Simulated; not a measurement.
# LiF (Griceite, Fm-3m) under biaxial strain in the (111) plane, part 2 of 3

Aim: how do the optical modes of LiF (Griceite, Fm-3m) shift and split under this strain?

DFT LDA, scalar-relativistic, plane waves, PAW; PAW set soft_1.

So far. Step 4 (Tight relaxation): The forces vanish by symmetry and the pressure is -0.004 GPa, within the tolerances set. The cell now holds 7.46 Å³/atom.

## Step 5: Modes at rest

The modes at rest are the reference of the series, and the response to a field gives the dielectric tensor and the Born charges.

File input.yaml:

```yaml
crystal:
  lattice:
    - [0.0, 1.9536259226, 1.9536259226]
    - [1.9536259226, 0.0, 1.9536259226]
    - [1.9536259226, 1.9536259226, 0.0]
  atoms:
    - { symbol: Li, position: [0.0, 0.0, 0.0] }
    - { symbol: F, position: [0.5, 0.5, 0.5] }
kpoints:
  mp_grid: { grid: [12, 12, 12] }
hamiltonian:
  xc: lda
  pseudopotentials: { kind: paw, paw: { folder: soft_1 }, xc_functional: pbe }
scf:
  occupations: { method: fixed }
output:
  eigenvalues: true
phonons:
  method: dfpt
  dielectric: true
  rigid_motions: translations
```

Command:

```sh
dft run input.yaml --threads 4 --pin off --max-ram 10240MiB --backend cpu --events-out ev --progress --plain --runs-dir out
```

Numbers of over 12 decimals in the logs are rounded to 6 here.

What it wrote:

```text
[...]
Crystal: 2 atoms, lattice volume = 14.913 Å³
Basis set: ecut = 420 eV, 283 PW (Γ), exchange–correlation on 40×40×40 points (8 copies of the dense FFT grid, shifted against one another)
Bands: 9, of which v1, the nominal top of the filled ones, is band 5 counted from 1 (4 counted from 0)
Symmetry: 48 space group operations
k-points: 163 of 1728 (irreducible under 8 space group operations, time reversal used)
[...]
SCF iter   1: F=—  HF=-998.681856 eV  |F-HF|=—  |Δ(HF+E_count)|=         —  Δρ=6.36e-2  dr2=3.29e-1  ethr=3.10e-3  ⟨swp⟩=3.9  Hψ=7991  notcnv=0  defer=308
[...]
SCF iter   7: F=-998.702734 eV  HF=-998.702734 eV  |F-HF|=4.75e-11  |Δ(HF+E_count)|=  8.64e-10  Δρ=8.02e-7  dr2=7.51e-11  ethr=1.00e-12  ⟨swp⟩=4.5  Hψ=8067  notcnv=0
SCF 1 converged in 7 iterations: F = -998.702734 eV  dr2 = 7.51e-11
[...]
NSCF: frozen V_eff on 1 k-points
DFPT response loops at Γ: preconditioner auto → none (the input reference at scf.mixing.eps_inf says where Resta's filter doesn't serve); β = 0.50; Broyden in place of MSR1
SCF converged after 7 iterations
Free energy (F): -998.702734 eV
[...]
Internal energy: -998.702734 eV  (E = F + TS)
E sigma→0 (E₀):  -998.702734 eV
Fermi energy:    1.321645 eV
[...]
--- Band table (eV; the first three rows and the last of 163) ---
[...]
--- Phonons (Γ-DFPT): 2 representative perturbations + reference, on 163 of 1728 k-points (Σ response iterations 7) ---
  k mesh reduced under 8 symmetry operations, with k and −k counted as one. Each operation leaves every solved perturbation unchanged. A smaller set is not considered because the run solves the response to a homogeneous field
  ASR residual: 1.034e-4 → 0.000e0 eV/Å²; symmetrization residual: 2.615e-7 eV/Å²
  ASR residual per site (eV/Å²): 1.03e-4 1.26e-5
  Γ frequencies (cm⁻¹): 0.00 0.00 0.00 339.07 339.07 339.07
  ε∞ (high-frequency dielectric tensor):
        2.118122    -0.000000    -0.000000
       -0.000000     2.118122    -0.000000
        0.000000     0.000000     2.118122
  ε⁰ (static dielectric tensor: ions relaxed, cell fixed):
        8.226631     0.000000    -0.000000
        0.000000     8.226631    -0.000000
       -0.000000     0.000000     8.226631
  ε⁰ − ε∞ (ionic part):
        6.108509     0.000000    -0.000000
        0.000000     6.108509     0.000000
       -0.000000     0.000000     6.108509
  softest optical mode at Γ: 339.07 cm⁻¹; the repairs (sum rule, projections) moved no ω² at Γ by more than (2.03 cm⁻¹)²
  Born effective charges Z* (e; rows j = field, columns β = displacement):
    site 0:
         1.04014    0.00000    0.00000
        -0.00000    1.04014    0.00000
         0.00000    0.00000    1.04014
    site 1:
        -1.04014   -0.00000    0.00000
         0.00000   -1.04014   -0.00000
         0.00000   -0.00000   -1.04014
  Z* charge neutrality: 1.930e-6 e pre-enforcement
  k-mesh period / interband length: 33.2 Å / 0.79 Å = 42.03 at k = (0.0000, 0.0000, -0.5000), direct gap 11.140 eV — 14 or more, which is no proof of convergence
  optical modes at Γ without the LO–TO term, one row a degenerate level:
      ω (cm⁻¹)  modes    IR ((D/Å)²/amu)
        339.07      3            14.7310
  optical modes at Γ + LO–TO along q̂ = [1.0000, 0.0000, 0.0000]:
      ω (cm⁻¹)  modes    IR ((D/Å)²/amu)
        339.07      2             9.8207
        668.23      1             4.9103
  optical modes at Γ + LO–TO along q̂ = [0.0000, 1.0000, 0.0000]:
      ω (cm⁻¹)  modes    IR ((D/Å)²/amu)
        339.07      2             9.8207
        668.23      1             4.9103
  optical modes at Γ + LO–TO along q̂ = [0.0000, 0.0000, 1.0000]:
      ω (cm⁻¹)  modes    IR ((D/Å)²/amu)
        339.07      2             9.8207
        668.23      1             4.9103
```

Elapsed: 6.2 s, on 4 threads of Arm Neoverse N1, shared host; peak memory 0.33 GiB; 20 s of CPU time.

In the SCF lines HF is the Harris–Foulkes energy and dr2 the Hartree energy of the density residual, in eV; the loop may stop once dr2 is under the threshold and the program's other checks hold. Hψ counts applications of the Hamiltonian.

Numbers from this step:

```
sum-rule residual before enforcement                    : 1.03e-4 eV/Å²
miss of the charge sum rule                             : 1.93e-6 e
point group                                             : m-3m
highest optical mode at the zone centre (no LO-TO term) : 339.1 cm⁻¹
lowest optical zone-centre mode                         : 339.1 cm⁻¹
mean high-frequency dielectric constant                 : 2.118
largest Born charge (third of the trace)                : 1.040 e
mean static dielectric constant                         : 8.227
top of the zone-centre spectrum with the field          : 668.2 cm⁻¹
```

Without the LO-TO term. Patterns of degenerate modes are one choice out of their space. The modes at Γ (shares of kinetic energy by element, %):

| mode | frequency (cm⁻¹) | symmetry | Li % | F % |
| --- | --- | --- | --- | --- |
| 1 | 0.0 | acoustic | 27 | 73 |
| 2 | 0.0 | acoustic | 27 | 73 |
| 3 | 0.0 | acoustic | 27 | 73 |
| 4 | 339.1 | T1u | 73 | 27 |
| 5 | 339.1 | T1u | 73 | 27 |
| 6 | 339.1 | T1u | 73 | 27 |

Displacements in mode 4 (339.1 cm⁻¹), the largest set to 1:
```
Li1  0.00  0.00  1.00
F2   0.00  0.00 -0.37
```

Optical modes at the zone centre, without and with the macroscopic field of the longitudinal modes; each column is sorted by frequency, so a row need not hold one and the same mode. Modes with and without the field, by row:

| rank among optical modes | no field (cm⁻¹) | q along (1, 0, 0) (cm⁻¹) |
| --- | --- | --- |
| 1 | 339.1 | 339.1 |
| 2 | 339.1 | 339.1 |
| 3 | 339.1 | 668.2 |

Born charge (rows field, columns displacement) (e), principal values of the symmetric part by kind of site:

| atom | atoms with these values | low | middle | high | mean |
| --- | --- | --- | --- | --- | --- |
| Li1 | 1 | 1.04 | 1.04 | 1.04 | 1.04 |
| F2 | 1 | -1.04 | -1.04 | -1.04 | -1.04 |

In full for Li1:

```
1.04 0.00 0.00
0.00 1.04 0.00
0.00 0.00 1.04
```

High-frequency dielectric tensor:

```
2.12 0.00 0.00
0.00 2.12 0.00
0.00 0.00 2.12
```

Static dielectric tensor (ions relaxed, fixed cell):

```
8.23 0.00 0.00
0.00 8.23 0.00
0.00 0.00 8.23
```

Transverse modes. Infrared lines, with heights relative to the strongest:

| position (cm⁻¹) | label | relative intensity |
| --- | --- | --- |
| 339 | T1u | 100 |

Before it was imposed, the acoustic sum rule was missed by 1.0e-4 eV/Å² and the charge sum rule by 1.9e-6 e. Small misses are needed for a sound result but don't prove that mesh and cutoff are converged. The lowest optical mode is real, 339 cm⁻¹.

## Step 6: Relaxation of a member: biaxial strain of +4 % in the (111) plane

The cell takes a biaxial strain of +4 % in the (111) plane. The strained lengths are held, while the rest of the cell and the atoms relax.

input.yaml, the sections that differ from step 5:

```yaml
crystal:
  lattice:
    - [-0.0702790287, 1.9614919309, 1.9614919309]
    - [1.9614919309, -0.0702790287, 1.9614919309]
    - [1.9614919309, 1.9614919309, -0.0702790287]
  atoms:
    - { symbol: Li, position: [0.0, 0.0, 0.0] }
    - { symbol: F, position: [0.5, 0.5, 0.5] }
  conventional_axes: [[-1, 1, 0], [0, -1, 1], [1, 1, 1]]
output:
  forces: true
  stress: true
  eigenvalues: true
relax:
  adjacent_minimum: "off"
  f_tol: 0.001
  max_steps: 60
  cell: { stress_tol: 0.01, fix: [a, b, gamma] }
# kpoints, hamiltonian, scf: as in step 5
# phonons: removed
```

What it wrote:

```text
[...]
Crystal: 2 atoms, lattice volume = 15.904 Å³
Basis set: ecut = 420 eV, 319 PW (Γ)
Bands: 9, of which v1, the nominal top of the filled ones, is band 5 counted from 1 (4 counted from 0)
Symmetry: 12 space group operations
[...]
k-points: 189 of 1728
[...]
P = ⅓ Tr σ = -4.5131 GPa (-45.131 kbar)
--- Band table (eV; the first three rows and the last of 189) ---
[...]
--- Relaxed structure (4 steps of the walk, 4 accepted, 2 SCFs on fresh bases) ---
[...]
cell:  # Å, volume = 15.8266 Å³
    - [-0.076554, 1.955217, 1.955217]
    - [1.955217, -0.076554, 1.955217]
    - [1.955217, 1.955217, -0.076554]
  atoms:
    - { symbol: Li, position: [0, 0, 0] }
    - { symbol: F, position: [0.5, 0.5, 0.500000] }
[key lines of the parts left out:]
SCF converged after 5 iterations
Free energy (F): -998.675687 eV
Fermi energy:    1.018987 eV
```

Elapsed: 4.9 s, on 4 threads; peak memory 0.29 GiB; 17 s of CPU time.

The steps of the relaxation:

| step | energy less that of the first step (eV) | largest force component (eV/Å) | pressure (GPa) | volume (Å³) |
| --- | --- | --- | --- | --- |
| 1 | 0.0000 | 0.0000 | -4.84 | 15.90 |
| 2 | -0.0003 | 0.0000 | -4.69 | 15.87 |
| 3 | -0.0005 | 0.0000 | -4.51 | 15.83 |
| 4* | -0.0002 | 0.0000 | -4.54 | 15.83 |
| 5 | -0.0002 | 0.0000 | -4.51 | 15.83 |
| 6* | -0.0002 | 0.0000 | -4.51 | 15.83 |

Relaxation steps marked * repeat the geometry before them on a plane-wave basis chosen anew for their cell, so energy and pressure can jump there.

The run keeps the 12 symmetry operations that it works with, so distortions that break them were not tested.

| conventional cell, symmetrised | before | after | change |
| --- | --- | --- | --- |
| a (Å) | 2.873 | 2.873 | -0.0 % |
| b (Å) | 2.873 | 2.873 | -0.0 % |
| c (Å) | 6.673 | 6.640 | -0.5 % |
| volume (Å³/atom) | 7.95 | 7.91 | -0.5 % |

The relaxed structure:

```xyz
2
Lattice="-0.0766 1.9552 1.9552 1.9552 -0.0766 1.9552 1.9552 1.9552 -0.0766" Properties=species:S:1:pos:R:3 pbc="T T T"
Li    0.0000    0.0000    0.0000
F     1.9169    1.9169    1.9169
```

This step gave:

```yaml
pressure: -4.513 GPa
gap_on_the_k_mesh: 8.912 eV
volume_per_atom: 7.913 Å³
```

The forces vanish by symmetry.

The cell shrank by 0.5 % in volume.

## Step 7: Modes of this member: biaxial strain of +4 % in the (111) plane

The zone-centre modes follow for biaxial strain of +4 % in the (111) plane, with the response to a field.

input.yaml, the sections that differ from step 6:

```yaml
crystal:
  lattice:
    - [-0.0765536279, 1.9552173317, 1.9552173317]
    - [1.9552173317, -0.0765536279, 1.9552173317]
    - [1.9552173317, 1.9552173317, -0.0765536279]
  atoms:
    - { symbol: Li, position: [0.0, 0.0, 0.0] }
    - { symbol: F, position: [0.5, 0.5, 0.5] }
output:
  eigenvalues: true
phonons:
  method: dfpt
  dielectric: true
  rigid_motions: translations
# kpoints, hamiltonian, scf: as in step 6
# relax: removed
```

What it wrote:

```text
[...]
Crystal: 2 atoms, lattice volume = 15.827 Å³
Basis set: ecut = 420 eV, 319 PW (Γ), exchange–correlation on 40×40×40 points (8 copies of the dense FFT grid, shifted against one another)
Bands: 9, of which v1, the nominal top of the filled ones, is band 5 counted from 1 (4 counted from 0)
Symmetry: 12 space group operations
k-points: 476 of 1728 (irreducible under 2 space group operations, time reversal used)
[...]
SCF iter   1: F=—  HF=-998.660293 eV  |F-HF|=—  |Δ(HF+E_count)|=         —  Δρ=6.37e-2  dr2=3.60e-1  ethr=3.10e-3  ⟨swp⟩=3.9  Hψ=22926  notcnv=0  defer=908
[...]
SCF iter   7: F=-998.675688 eV  HF=-998.675688 eV  |F-HF|=4.64e-11  |Δ(HF+E_count)|=  6.72e-10  Δρ=8.37e-7  dr2=8.70e-11  ethr=1.00e-12  ⟨swp⟩=4.8  Hψ=23391  notcnv=0
SCF 1 converged in 7 iterations: F = -998.675688 eV  dr2 = 8.70e-11
[...]
SCF converged after 7 iterations
Free energy (F): -998.675688 eV
[...]
Internal energy: -998.675688 eV  (E = F + TS)
E sigma→0 (E₀):  -998.675688 eV
Fermi energy:    1.018974 eV
[...]
--- Band table (eV; the first three rows and the last of 476) ---
[...]
ASR residual: 9.469e-5 → 0.000e0 eV/Å²; symmetrization residual: 1.224e-7 eV/Å²
  ASR residual per site (eV/Å²): 9.47e-5 5.23e-5
  Γ frequencies (cm⁻¹): 0.00 0.00 0.00 282.57 282.57 283.90
  ε∞ (high-frequency dielectric tensor):
        2.101951    -0.008039    -0.008039
       -0.008039     2.101951    -0.008039
       -0.008039    -0.008039     2.101951
  ε⁰ (static dielectric tensor: ions relaxed, cell fixed):
       10.483040    -0.154320    -0.154320
       -0.154320    10.483040    -0.154320
       -0.154320    -0.154320    10.483040
  ε⁰ − ε∞ (ionic part):
        8.381088    -0.146282    -0.146282
       -0.146282     8.381088    -0.146282
       -0.146282    -0.146282     8.381088
[...]
Born effective charges Z* (e; rows j = field, columns β = displacement):
    site 0:
         1.04753   -0.00756   -0.00756
        -0.00756    1.04753   -0.00756
        -0.00756   -0.00756    1.04753
    site 1:
        -1.04753    0.00756    0.00756
         0.00756   -1.04753    0.00756
         0.00756    0.00756   -1.04753
  Z* charge neutrality: 3.237e-6 e pre-enforcement
[...]
optical modes at Γ without the LO–TO term, one row a degenerate level:
      ω (cm⁻¹)  modes    IR ((D/Å)²/amu)
        282.57      2            10.1051
        283.90      1             4.8376
  optical modes at Γ + LO–TO along q̂ = [1.0000, 0.0000, 0.0000]:
      ω (cm⁻¹)  modes    IR ((D/Å)²/amu)
        282.57      1             5.0525
        283.47      1             4.9074
        632.01      1             4.9827
  optical modes at Γ + LO–TO along q̂ = [0.0000, 1.0000, 0.0000]:
      ω (cm⁻¹)  modes    IR ((D/Å)²/amu)
        282.57      1             5.0525
        283.47      1             4.9074
        632.01      1             4.9827
  optical modes at Γ + LO–TO along q̂ = [0.0000, 0.0000, 1.0000]:
      ω (cm⁻¹)  modes    IR ((D/Å)²/amu)
        282.57      1             5.0525
        283.47      1             4.9074
        632.01      1             4.9827
```

Run time: 10 s. Hardware: 4 threads; peak memory 0.47 GiB; 37 s of CPU time.

This step gave:

- sum-rule residual before enforcement: 9.47e-5 eV/Å²
- miss of the charge sum rule: 3.24e-6 e
- point group: -3m
- highest optical mode at the zone centre (no LO-TO term): 283.9 cm⁻¹
- lowest optical zone-centre mode: 282.6 cm⁻¹
- mean high-frequency dielectric constant: 2.102
- largest Born charge (third of the trace): 1.048 e
- mean static dielectric constant: 10.48
- top of the zone-centre spectrum with the field: 632.0 cm⁻¹

Without the LO-TO term. Patterns of degenerate modes are one choice out of their space. Modes at Γ, with each element's share of the kinetic energy:

| mode | frequency (cm⁻¹) | symmetry | Li % | F % |
| --- | --- | --- | --- | --- |
| 1 | 0.0 | acoustic | 27 | 73 |
| 2 | 0.0 | acoustic | 27 | 73 |
| 3 | 0.0 | acoustic | 27 | 73 |
| 4 | 282.6 | Eu | 73 | 27 |
| 5 | 282.6 | Eu | 73 | 27 |
| 6 | 283.9 | A2u | 73 | 27 |

Transverse modes. Lines of the infrared spectrum (strongest = 100):

| position (cm⁻¹) | relative intensity |
| --- | --- |
| 283 | 100 |
| 284 | 48 |

Without the LO-TO term the lowest optical mode is real, 283 cm⁻¹, and the highest lies at 283.9 cm⁻¹.

For the mean static dielectric tensor (ions relaxed, fixed cell), step 5 gave 8.23; this run, with strain 4 %, gives 10.5 (+27 %).

## Step 8: A member of the series: biaxial strain of -4 % in the (111) plane

The cell takes a biaxial strain of -4 % in the (111) plane. The strained lengths are held, while the rest of the cell and the atoms relax.

input.yaml, the sections that differ from step 7:

```yaml
crystal:
  lattice:
    - [0.069792508, 1.9452733936, 1.9452733936]
    - [1.9452733936, 0.069792508, 1.9452733936]
    - [1.9452733936, 1.9452733936, 0.069792508]
  atoms:
    - { symbol: Li, position: [0.0, 0.0, 0.0] }
    - { symbol: F, position: [0.5, 0.5, 0.5] }
  conventional_axes: [[-1, 1, 0], [0, -1, 1], [1, 1, 1]]
output:
  forces: true
  stress: true
  eigenvalues: true
relax:
  adjacent_minimum: "off"
  f_tol: 0.001
  max_steps: 60
  cell: { stress_tol: 0.01, fix: [a, b, gamma] }
# kpoints, hamiltonian, scf: as in step 7
# phonons: removed
```

What it wrote:

```text
[...]
Crystal: 2 atoms, lattice volume = 13.930 Å³
Basis set: ecut = 420 eV, 277 PW (Γ)
Bands: 9, of which v1, the nominal top of the filled ones, is band 5 counted from 1 (4 counted from 0)
Symmetry: 12 space group operations
[...]
k-points: 189 of 1728
[...]
P = ⅓ Tr σ = 6.4176 GPa (64.176 kbar)
--- Band table (eV; the first three rows and the last of 189) ---
[...]
--- Relaxed structure (4 steps of the walk, 4 accepted, 2 SCFs on fresh bases) ---
[...]
cell:  # Å, volume = 13.9923 Å³
    - [0.075681, 1.951162, 1.951162]
    - [1.951162, 0.075681, 1.951162]
    - [1.951162, 1.951162, 0.075681]
  atoms:
    - { symbol: Li, position: [0, 0, 0] }
    - { symbol: F, position: [0.5, 0.5, 0.5] }
[key lines of the parts left out:]
SCF converged after 6 iterations
Free energy (F): -998.669494 eV
Fermi energy:    2.068903 eV
```

Run time: 5.3 s. Hardware: 4 threads; peak memory 0.29 GiB; 19 s of CPU time.

The steps of the relaxation:

| step | energy less that of the first step (eV) | largest force component (eV/Å) | pressure (GPa) | volume (Å³) |
| --- | --- | --- | --- | --- |
| 1 | 0.0000 | 0.0000 | 6.92 | 13.93 |
| 2 | 0.0000 | 0.0000 | 6.71 | 13.95 |
| 3 | 0.0001 | 0.0000 | 6.41 | 13.99 |
| 4* | -0.0002 | 0.0000 | 6.45 | 13.99 |
| 5 | -0.0002 | 0.0000 | 6.42 | 13.99 |
| 6* | -0.0002 | 0.0000 | 6.42 | 13.99 |

Relaxation steps marked * repeat the geometry before them on a plane-wave basis chosen anew for their cell, so energy and pressure can jump there.

The run keeps the 12 symmetry operations that it works with, so distortions that break them were not tested.

| conventional cell, symmetrised | before | after | change |
| --- | --- | --- | --- |
| a (Å) | 2.652 | 2.652 | -0.0 % |
| b (Å) | 2.652 | 2.652 | -0.0 % |
| c (Å) | 6.860 | 6.890 | +0.4 % |
| volume (Å³/atom) | 6.97 | 7.00 | +0.4 % |

The relaxed structure:

```xyz
2
Lattice="0.0757 1.9512 1.9512 1.9512 0.0757 1.9512 1.9512 1.9512 0.0757" Properties=species:S:1:pos:R:3 pbc="T T T"
Li    0.0000    0.0000    0.0000
F     1.9890    1.9890    1.9890
```

This step gave:

```yaml
pressure: 6.418 GPa
gap_on_the_k_mesh: 10.22 eV
volume_per_atom: 6.996 Å³
```

The forces vanish by symmetry.

The cell grew by 0.4 % in volume.

[end of part 2 of 3]

[Logs are printed without paths, hosts, clocks, repeated set-up lines and the standing remarks that a program may print on its own settings, such as how far it seeks lower states.]

[Hosts, paths, dates, database ids (printed as entryN), source tags and the programs' standing remarks are cut or masked in the printed files.]
